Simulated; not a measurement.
Entries from a set of simulations; values are calculated unless marked as measured.

```cif
data_cdau
_symmetry_space_group_name_H-M 'Pm-3m'
_symmetry_Int_Tables_number 221
_cell_length_a 3.3175
_cell_length_b 3.3175
_cell_length_c 3.3175
_cell_angle_alpha 90.000
_cell_angle_beta 90.000
_cell_angle_gamma 90.000
_cell_volume 36.51
loop_
_atom_site_label
_atom_site_type_symbol
_atom_site_symmetry_multiplicity
_atom_site_Wyckoff_symbol
_atom_site_fract_x
_atom_site_fract_y
_atom_site_fract_z
_atom_site_occupancy
Cd1 Cd 1 b 0.50000 0.50000 0.50000 1
Au1 Au 1 a 0.00000 0.00000 0.00000 1
_calc_subject 'CdAu (Pm-3m): from the cell to its phonons'
_calc_method 'DFT PBEsol, scalar-relativistic, plane waves, PAW; PAW set soft_1'
_calc_program 'unnamed code'
_calc_settings_of_one_run 'cutoff 420 eV, 12×12×12 k-mesh, 4×4×4 q-mesh, Methfessel-Paxton occupations, smearing width 0.2 eV, PAW set soft 1'
_calc_cost '4 runs, 4.8 min in all on 4 threads of Arm Neoverse V2, shared host (the runs of this entry)'
_calc_notes 'The program’s warnings: eigensolver not converged and vibrations at or below zero. With no gap, or one that is small against the smearing, the frequencies hang on the k mesh and the smearing, most of all near Kohn anomalies. The phonon runs are without spin polarisation, although the cell has an odd electron count. Spin-orbit coupling is left out, which can matter for the heavy elements here. The PAW files were made for PBE and serve the other functionals too. A phonon run warned that its eigensolver left some bands unconverged in a pass. These are harmonic frequencies at zero temperature: anharmonic shifts, linewidths and thermal expansion are left out.'
_calc_space_group_after_relaxation_within_0p01_a 'Pm-3m'
_calc_volume_per_atom '18.3 Å³'
_calc_electronic_character 'no gap on this mesh'
_calc_highest_optical_mode_at_the_zone_centre_no_lo_to_term '123 cm⁻¹'
_calc_lowest_optical_zone_centre_mode '123 cm⁻¹'
_calc_lowest_mode_on_the_q_mesh_acoustic_modes_at_gamma_apart '-25.4 cm⁻¹'
_calc_highest_frequency_on_the_path_or_at_a_solved_wavevector '151 cm⁻¹'
_calc_imaginary_modes_on_the_4x4x4_q_mesh 'yes'
```

[Logs are printed without paths, hosts, clocks, repeated set-up lines and the standing remarks that a program may print on its own settings, such as how far it seeks lower states.]

[Hosts, paths, dates, database ids (printed as entryN), source tags and the programs' standing remarks are cut or masked in the printed files.]
